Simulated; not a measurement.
**SiCO4 (model structure): second-harmonic generation and kin**

Aim: the second-order susceptibility of SiCO4 (model structure), which has no centre of inversion. The structure is a model built here, which may or may not match a known phase. It was built so: 1 of the 2 C atoms of the cell replaced by Si in the I-42d structure of CO2.

Program: an electronic-structure code. Level of theory: DFT, PBE, plane-wave PAW, default files, scalar-relativistic, independent-particle optical response without local fields. Results are calculated unless marked as measured.

### Step 1. The starting structure

The structure is tetragonal, space group I-4 (No. 82). Conventional cell: a = 3.821 Å, b = 3.821 Å, c = 6.367 Å, α = 90.00°, β = 90.00°, γ = 90.00°. Nearest to Si lie 4 O at 1.49 Å. Nearest to O lie 1 Si at 1.49 Å and 1 C at 1.49 Å. Nearest to C lie 4 O at 1.49 Å. 1 of the 2 C atoms of the cell replaced by Si in the I-42d structure of CO2. Farther neighbours and most contacts between anions are not listed.

### Step 2. Relaxation

The structure was built or cut out here, so it is relaxed before any spectrum is computed.

This step: DFT, PBE, plane-wave PAW, default files, scalar-relativistic, relaxation.

Contents of input.yaml:

```yaml
crystal:
  lattice:
    - [-1.9103732, 1.9103732, 3.18327404]
    - [1.9103732, -1.9103732, 3.18327404]
    - [1.9103732, 1.9103732, -3.18327404]
  atoms:
    - { symbol: Si, position: [0.75, 0.25, 0.5] }
    - { symbol: O, position: [0.089, 0.625, 0.964] }
    - { symbol: O, position: [0.875, 0.911, 0.536] }
    - { symbol: O, position: [0.661, 0.125, 0.036] }
    - { symbol: O, position: [0.375, 0.339, 0.464] }
    - { symbol: C, position: [0.0, 0.0, 0.0] }
kpoints:
  mp_grid: { grid: [8, 8, 8] }
scf:
  occupations: { method: fermi_dirac, width: 0.05 }
hamiltonian:
  xc: pbe
  pseudopotentials: { kind: paw }
output:
  forces: true
  stress: true
relax:
  f_tol: 0.02
  max_steps: 50
  cell: {}
```

On the command line:

```bash
dft run input.yaml --threads 2 --pin off --max-ram 5120MiB --backend cpu --events-out ev --progress --plain --runs-dir out
```

Numbers of over 12 decimals in the logs are rounded to 6 here.

The program printed:

```text
Engine: dft, x86_64-unknown-linux-gnu
Pseudopotentials: kind: paw
Pseudopotential: Si, paw, valence charge 4, recommended cutoff 420 eV (normal), Si.paw
Pseudopotential: O, paw, valence charge 6, recommended cutoff 420 eV (normal), O.paw
Pseudopotential: C, paw, valence charge 4, recommended cutoff 420 eV (normal), C.paw
Functional definition: PBE
  parameter kappa = 0.804
[...]
- [2.214568, -2.214568, 3.300913]
    - [2.214568, 2.214568, -3.300913]
  atoms:
    - { symbol: Si, position: [0.75, 0.250000, 0.5] }
    - { symbol: O, position: [0.022457, 0.662749, 0.921731] }
    - { symbol: O, position: [0.899274, 0.977543, 0.640292] }
    - { symbol: O, position: [0.741019, 0.100726, 0.078269] }
    - { symbol: O, position: [0.337251, 0.258981, 0.359708] }
    - { symbol: C, position: [-1.4387708855579188e-18, -3.4419836828479226e-19, -1.1134903247550288e-18] }
[key lines of the parts left out:]
SCF converged after 5 iterations
Free energy (F): -3157.382746 eV
Fermi energy:    6.285762 eV
P = ⅓ Tr σ = 0.0050 GPa (0.050 kbar)
```

Wall time 23 s (2 threads of AMD EPYC 9R45, shared host); peak memory 0.52 GiB; 45 s of CPU time.

The steps of the relaxation:

```csv
step,energy less that of the first step (eV),largest force component (eV/Å),pressure (GPa),volume (Å³)
1,0.0000,7.4087,55.03,46.47
2,-3.0515,3.5800,18.98,52.52
3,-3.3694,3.4175,19.83,57.18
4,-3.9570,0.7426,-2.62,59.54
5,-3.9938,0.2885,-1.27,59.12
6,-4.0004,0.0064,-0.02,59.07
7,-4.0006,0.0020,0.03,59.04
8,-4.0006,0.0030,-0.01,59.05
9*,-4.2773,0.0260,5.87,59.05
10,-4.3457,0.0119,3.09,61.50
11,-4.3522,0.0080,0.20,64.02
12,-4.3511,0.0070,-0.02,64.18
13,-4.3502,0.1065,0.51,64.18
14,-4.3509,0.0026,0.00,64.20
15*,-4.3989,0.0046,0.32,64.20
16,-4.3990,0.0067,0.02,64.64
17*,-4.4013,0.0069,0.03,64.64
18,-4.4009,0.0003,0.00,64.75
19*,-4.4015,0.0003,0.00,64.75
```

Relaxation steps marked * repeat the geometry before them on a plane-wave basis chosen anew for their cell, so energy and pressure can jump there. Relaxation step 13 was tried and not accepted.

The run keeps the 4 symmetry operations that it works with, so distortions that break them were not tested.

```csv
cell as run,before,after,change
a (Å),4.175,4.550,+9.0 %
b (Å),4.175,4.550,+9.0 %
c (Å),4.175,4.550,+9.0 %
α (°),125.54,121.75,-3.0 %
β (°),125.54,121.75,-3.0 %
γ (°),80.64,86.99,+7.9 %
volume (Å³/atom),7.74,10.79,+39.3 %
```

The atoms that moved most (Å, as changes of fractional coordinates times the final cell):

```csv
atom,dx,dy,dz,length
O4,-0.137,0.325,0.044,0.355
O3,0.325,0.137,-0.044,0.355
O2,0.137,-0.325,0.044,0.355
O5,-0.325,-0.137,-0.044,0.355
```

The relaxed structure:

```xyz
6
Lattice="-2.2146 2.2146 3.3009 2.2146 -2.2146 3.3009 2.2146 2.2146 -3.3009" Properties=species:S:1:pos:R:3 pbc="T T T"
Si    0.0000    2.2146    1.6505
O     3.4592    0.6233   -0.7807
O     1.5913    1.2446    4.0817
O    -1.2446    1.5913    2.5202
O     0.6233    0.9699    0.7807
C     0.0000    0.0000    0.0000
```

The relaxation ends with a largest force component of 2.8e-4 eV/Å and a pressure of 0.00 GPa.

### Step 3. Ground state and bands

First the ground state: is it a metal or has it a gap?

This step: DFT, PBE, plane-wave PAW, default files, scalar-relativistic, ground state.

Contents of input.yaml:

```yaml
crystal:
  lattice:
    - [-2.21456781, 2.21456781, 3.3009129476]
    - [2.21456781, -2.21456781, 3.3009129476]
    - [2.21456781, 2.21456781, -3.3009129476]
  atoms:
    - { symbol: Si, position: [0.75, 0.25, 0.5] }
    - { symbol: O, position: [0.0224568369, 0.6627492716, 0.9217305169] }
    - { symbol: O, position: [0.89927368, 0.9775431631, 0.6402924347] }
    - { symbol: O, position: [0.7410187547, 0.10072632, 0.0782694831] }
    - { symbol: O, position: [0.3372507284, 0.2589812453, 0.3597075653] }
    - { symbol: C, position: [0.0, 0.0, 0.0] }
kpoints:
  mp_grid: { grid: [7, 7, 7] }
  band_path:
    path:
      - [[0.0, 0.0, 0.0], [0.0, 0.0, 0.5], [-0.22505042, 0.22505042, 0.5], [-0.36252521, 0.36252521, 0.36252521], [0.0, 0.0, 0.0], [0.5, 0.5, -0.5], [0.36252521, 0.63747479, -0.36252521], [0.0, 0.5, 0.0], [0.25, 0.25, 0.25], [0.5, 0.5, -0.22505042], [0.5, 0.5, -0.5]]
      - [[0.0, 0.0, 0.5], [0.25, 0.25, 0.25]]
    npoints: 6
scf:
  occupations: { method: fermi_dirac, width: 0.05 }
  n_extra_bands: 10
hamiltonian:
  xc: pbe
  pseudopotentials: { kind: paw }
output:
  forces: true
  stress: true
  populations: true
  write_bands: true
```

The program printed:

```text
[...]
Crystal: 6 atoms, lattice volume = 64.755 Å³
Basis set: ecut = 420 eV, 1267 PW (Γ), exchange–correlation on 64×64×64 points (8 copies of the dense FFT grid, shifted against one another)
Bands: 26, of which v1, the nominal top of the filled ones, is band 16 counted from 1 (15 counted from 0)
[...]
k-points: 52 of 343 (time reversal used)
[...]
SCF 1 converged in 7 iterations: F = -3157.382694 eV  dr2 = 3.82e-9
[...]
SCF converged after 7 iterations
Free energy (F): -3157.382694 eV
[...]
Fermi energy:    6.276458 eV
[...]
```

The job ended after 2.4 s (2 threads; peak memory 0.46 GiB).

Read-outs, printed or worked out from the files:

| Quantity | Value |
| --- | --- |
| free energy | -3157.3827 eV |
| Fermi energy | 6.276 eV |
| gap by band count | 6.909 eV |
| electrons | 32 |
| symmetry operations | 4 |
| pressure | 0.004632 GPa |
| gap on the k-mesh | 6.909 eV |
| volume | 64.75 Å³ |
| gap on the path | 6.889 eV |
| least direct gap on the path | 7.172 eV |

There is a gap, 6.89 eV on the path. The cell is left with a pressure of 0.0 GPa after its relaxation.

### Step 4. Spectrum

With the density converged, the vertical transitions are summed over the zone.

This step: DFT, PBE, plane-wave PAW, default files, scalar-relativistic, independent-particle optical response without local fields.

input.yaml, the sections that differ from step 3:

```yaml
kpoints:
  mp_grid: { grid: [7, 7, 7] }
scf:
  occupations: { method: fixed }
output:
  optics:
    e_range: [0, 25]
    de: 0.05
    sigma: 0.1
    nscf_kmesh: { grid: [8, 8, 8] }
    bands: auto
# crystal, hamiltonian: as in step 3
```

The program printed:

```text
[...]
Crystal: 6 atoms, lattice volume = 64.755 Å³
Basis set: ecut = 420 eV, 1267 PW (Γ)
Bands: 22, of which v1, the nominal top of the filled ones, is band 16 counted from 1 (15 counted from 0)
Symmetry: 4 space group operations
[...]
k-points: 52 of 343 (time reversal used)
[...]
SCF iter   1: F=—  HF=-3157.380928 eV  |F-HF|=—  |Δ(HF+E_count)|=         —  Δρ=3.78e-3  dr2=4.61e-3  ethr=1.77e-3  ⟨swp⟩=5.0  Hψ=5299  notcnv=0  defer=205
[...]
SCF iter   9: F=-3157.382813 eV  HF=-3157.382813 eV  |F-HF|=0.00e0  |Δ(HF+E_count)|=  1.01e-10  Δρ=4.67e-8  dr2=9.24e-13  ethr=1.00e-12  ⟨swp⟩=10.5  Hψ=4936  notcnv=0
SCF 1 converged in 9 iterations: F = -3157.382813 eV  dr2 = 9.24e-13
[...]
NSCF: frozen V_eff on 78 k-points
[...]
output.optics: what the bands over the 73 summed would add to eps1, eps2 and the energy-loss function is held between a lower and an upper bound (5 Lanczos steps). eps1, eps2 and their loss function (loss_summed_bands) are given on every row as the summed bands alone make them. Along an axis, on a row where the two bounds hold the loss function to about 1 % of the greater of itself and 0.5 % of |1/eps|, its cell (loss_completed) is given, with the completed eps1 and eps2 that it is formed of (a cell that is left empty reads nan in the table and null in the record). The two bounds hold it so along every axis on all 501 rows up to 25.000 eV. [rest of the remark cut]
SCF converged after 9 iterations
Free energy (F): -3157.382813 eV
[...]
Internal energy: -3157.382813 eV  (E = F + TS)
E sigma→0 (E₀):  -3157.382813 eV
Fermi energy:    2.732011 eV
[...]
--- Band table (eV; the first three rows and the last of 52) ---
  k-point 0: bands = [... 12 lower, 1.6076, 1.7955, 2.4683, 2.4683, 9.6406, 11.1382, 12.9272, 12.9272, ... 2 higher]
  k-point 1: bands = [... 12 lower, 1.5712, 1.6899, 2.4793, 2.5063, 10.1376, 11.3075, 12.5593, 12.9981, ... 2 higher]
  k-point 2: bands = [... 12 lower, 1.5211, 1.9314, 2.5122, 2.5795, 11.0932, 11.5106, 12.0872, 13.4267, ... 2 higher]
  k-point 51: bands = [... 12 lower, 1.0344, 1.5971, 2.7057, 2.7131, 11.7941, 11.9776, 12.2711, 12.4857, ... 2 higher]
```

Run time: 23 s. Hardware: 2 threads; peak memory 1.4 GiB.

Numbers from this step:

* electronic dielectric constant ε∞, mean over x, y and z (by symmetry where fewer were run): 2.821
* absorption onset, first axis (α over 10⁴ cm⁻¹, or the direct gap if that lies higher): 7.840 eV
* main peak of Im epsilon, first axis: 9.233 eV
* least direct gap on the mesh: 7.172 eV
* bands summed: 73
* spectra valid up to: 48.55 eV
* program's estimate of the k-sum error in Im epsilon: 0.11 %
* electrons in the f-sum: 24.10

The Im ε has structure finer than the step of the table below, so its rows give means over 0.5 eV, whole bins alone (the curve runs from 0 to 25 eV). Peaks (eV: height): E ∥ x or y 9.25: 5.22, 12.45: 2.95, 15.35: 4.30, 16.15: 3.51, 16.85: 3.39, 17.90: 2.59; E ∥ z 9.30: 5.98, 11.10: 4.21, 15.40: 4.28, 18.00: 2.69.

Im ε against photon energy; means over each step:

```csv
photon energy (eV),E ∥ x or y,E ∥ z
6.5,0,0
7.0,9.6e-4,2.6e-4
7.5,0.0192,0.0205
8.0,0.255,0.417
8.5,1.82,1.74
9.0,4.06,3.53
9.5,4.41,4.41
10.0,4.05,3.15
10.5,3.29,3.34
11.0,2.74,3.93
11.5,2.36,3.20
12.0,2.08,2.24
12.5,2.61,2.04
13.0,2.37,1.83
13.5,2.35,1.48
14.0,2.60,1.51
14.5,2.42,1.86
15.0,2.75,2.00
15.5,3.48,3.61
16.0,3.43,2.75
16.5,2.34,1.85
17.0,2.72,1.81
17.5,1.97,2.29
18.0,2.20,2.50
18.5,1.70,1.90
19.0,1.30,1.84
19.5,1.29,1.90
20.0,1.14,1.72
20.5,1.09,1.25
21.0,1.14,0.987
21.5,0.914,0.878
22.0,0.735,0.792
22.5,0.661,0.771
23.0,0.718,0.758
23.5,0.701,0.802
24.0,0.767,0.718
24.5,0.772,0.765
```

### Step 5. Second-order susceptibility

The static χ(2) follows from first-order wave functions by the 2n+1 theorem, local fields included.

This step: DFT, PBE, plane-wave PAW, default files, scalar-relativistic, static second-order response by perturbation theory.

Edit input.yaml of step 4 so:

```diff
@@ -19,8 +19,3 @@
   pseudopotentials: { kind: paw }
-output:
-  optics:
-    e_range: [0, 25]
-    de: 0.05
-    sigma: 0.1
-    nscf_kmesh: { grid: [8, 8, 8] }
-    bands: auto
+dielectric:
+  raman: true
```

The program printed:

```text
[...]
Crystal: 6 atoms, lattice volume = 64.755 Å³
Basis set: ecut = 420 eV, 1267 PW (Γ), exchange–correlation on 64×64×64 points (8 copies of the dense FFT grid, shifted against one another)
Bands: 22, of which v1, the nominal top of the filled ones, is band 16 counted from 1 (15 counted from 0)
[...]
k-points: 172 of 343 (irreducible under 1 space group operation, time reversal used)
[...]
SCF 1 converged in 8 iterations: F = -3157.382694 eV  dr2 = 2.76e-11
[...]
DFPT response loops at Γ: preconditioner auto → none (the input reference at scf.mixing.eps_inf says where Resta's filter doesn't serve); β = 0.50; Broyden in place of MSR1
[...]
Bands: 17, of which v1, the nominal top of the filled ones, is band 16 counted from 1 (15 counted from 0)
k-points: 76 of 512 (time reversal used)
[...]
SCF 1 converged in 7 iterations: F = -3157.382131 eV  dr2 = 3.09e-12
[...]
SCF converged after 8 iterations
Free energy (F): -3157.382694 eV
[...]
Fermi energy:    2.731994 eV
[...]
ε∞ (high-frequency dielectric tensor):
[...]
```

The job ended after 2.1 min (2 threads; peak memory 1.4 GiB; 4.2 min of CPU time).

Numbers from this step:

* largest chi(2) component at low energy: 2.792 pm/V

Static second-order susceptibility; symmetry ties some of these components together. Chi2, by row:

```csv
component,χ(2) (pm/V),d (pm/V)
xxz,0.26,0.13
xyz,2.79,1.4
yyz,-0.26,-0.13
```

### Step 6. Summary of results

| Item | Value |
| --- | --- |
| gap on the path | 6.89 eV |
| least direct gap on the path | 7.17 eV |
| electronic dielectric constant ε∞, mean over x, y and z (by symmetry where fewer were run) (independent particles) | 2.82 |
| absorption onset, first axis (α over 10⁴ cm⁻¹, or the direct gap if that lies higher) | 7.84 eV |
| main peak of Im epsilon, first axis | 9.23 eV |
| largest chi(2) component at low energy (second-order susceptibility) | 2.79 pm/V |

In words: The largest component at low energy is 2.79 pm/V. In the base spectrum excitons and phonon-assisted transitions are missing, and so are local fields; PBE gaps are as a rule too small, which pulls the onset down and ε∞ up. In the base run ε includes the program's bounded estimate of what the bands above those summed add. The cell grew by 39 % in the relaxation, which can come from the guessed start or, where layers or molecules are weakly bound, from the missing dispersion term; a larger cell lowers ε.

[Logs are printed without paths, hosts, clocks, repeated set-up lines and the standing remarks that a program may print on its own settings, such as how far it seeks lower states.]

[Hosts, paths, dates, database ids (printed as entryN), source tags and the programs' standing remarks are cut or masked in the printed files.]
